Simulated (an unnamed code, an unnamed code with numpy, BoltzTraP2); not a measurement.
## HBr: Seebeck coefficient, 900 K against p-type doping, fitted and tested on a withheld row

System: HBr, 2 H and 2 Br in the cell, space group Cmc2_1. Cell as run: a = 3.885, b = 3.885, c = 5.040 Å, angles 90.0, 90.0, 79.7°, 4 atoms. From the study “HBr: band edges, effective masses and transport”.

Method: DFT LDA, scalar-relativistic, plane waves, PAW (unnamed code). Settings shared by all rows: cutoff 420 eV. The order of the valleys is fragile: by their volume potentials in LDA the Γ valley drops below the Y valley at a volume change of about +1.5 %, while the starting entry lies at +24.8 %, beyond that point. Semilocal functionals usually give gaps that are too small, and light masses that are too light along with them. Spin–orbit coupling is left out, which can shift and split bands of the heavier elements.

Boltzmann transport in rigid bands with a constant relaxation time, without phonon drag. Mean of the diagonal.

Results; the value marked ? is withheld:

| p-type doping (cm⁻³) | Seebeck coefficient, 900 K (μV/K) |
| --- | --- |
| 1.000e17 | 963.4 |
| 1.000e18 | 765.0 |
| 3.000e18 | 670.4 |
| 1.000e19 | 566.9 |
| 3.000e19 | 473.0 |
| 1.000e20 | 371.8 |
| 3.000e20 | 284.3 |
| 1.000e21 | ? |

Fit the rows given and predict the Seebeck coefficient, 900 K at p-type doping = 1.000e21 cm⁻³.

**Law.** For a non-degenerate semiconductor the Seebeck coefficient moves by (k/e) ln 10 = 198 μV/K for each decade of carriers, a straight line in log10 n. Only rows with |S| over 200 μV/K (a picked bound, near the onset of degeneracy) and past any maximum of |S| are used. In symbols, S = c0 + c1 log10 n, with Seebeck coefficient, 900 K in μV/K.

**Fit.** Least squares on 7 rows: the means are 18.9187 for log10 n and 584.971 for the value; the sums about the means are Sxx = 8.63634 and Sxy = -1692.24. So c1 = Sxy/Sxx = -195.944 and c0 = 584.971 − c1 × 18.9187 = 4291.98.

| p-type doping (cm⁻³) | log10 n | computed | fit | computed − fit |
| --- | --- | --- | --- | --- |
| 1.000e17 | 17 | 963.4 | 960.93 | 2.47 |
| 1.000e18 | 18 | 765.0 | 764.99 | 0.01 |
| 3.000e18 | 18.477 | 670.4 | 671.52 | -1.12 |
| 1.000e19 | 19 | 566.9 | 569.04 | -2.14 |
| 3.000e19 | 19.477 | 473.0 | 475.58 | -2.58 |
| 1.000e20 | 20 | 371.8 | 373.10 | -1.30 |
| 3.000e20 | 20.477 | 284.3 | 279.63 | 4.67 |

The slope is -196 μV/K a decade, 99 % of the non-degenerate 198.

**Prediction.** At p-type doping = 1.000e21 cm⁻³, log10 n = 21, so the law predicts 177.16 μV/K. The computed value is 201.8 μV/K, 24.64 above the prediction (13.9 % of it). The row lies beyond the fitted rows, so this is an extrapolation. The miss is 10 times the rms residual of the fit, 2.45.

So the prediction fails: the law follows the fitted rows but not this one.

Wall times in the study that this comes from, which may hold more runs than are used here (unnamed code, LDA, HBr, 4 atoms, cutoff 420 eV), all on 2 threads of Intel Xeon 6975P-C (Granite Rapids), shared host:

| run | k-mesh | dense mesh | runs | wall time |
| --- | --- | --- | --- | --- |
| SCF | 4×4×4 | – | 1 | 0.99 s |
| cell relaxation | 6×6×4 | – | 1 | 11 s |
| cell relaxation | 6×6×6 | – | 2 | 8.7 to 11 s each |
| SCF, dense-mesh levels and bands, from a saved state | 6×6×6 | 14×14×12 | 1 | 14 s |
| SCF and states at listed k-points, from a saved state | 6×6×6 | – | 1 | 8.4 s |

[Hosts, paths, dates, database ids (printed as entryN), source tags and the programs' standing remarks are cut or masked in the printed files.]
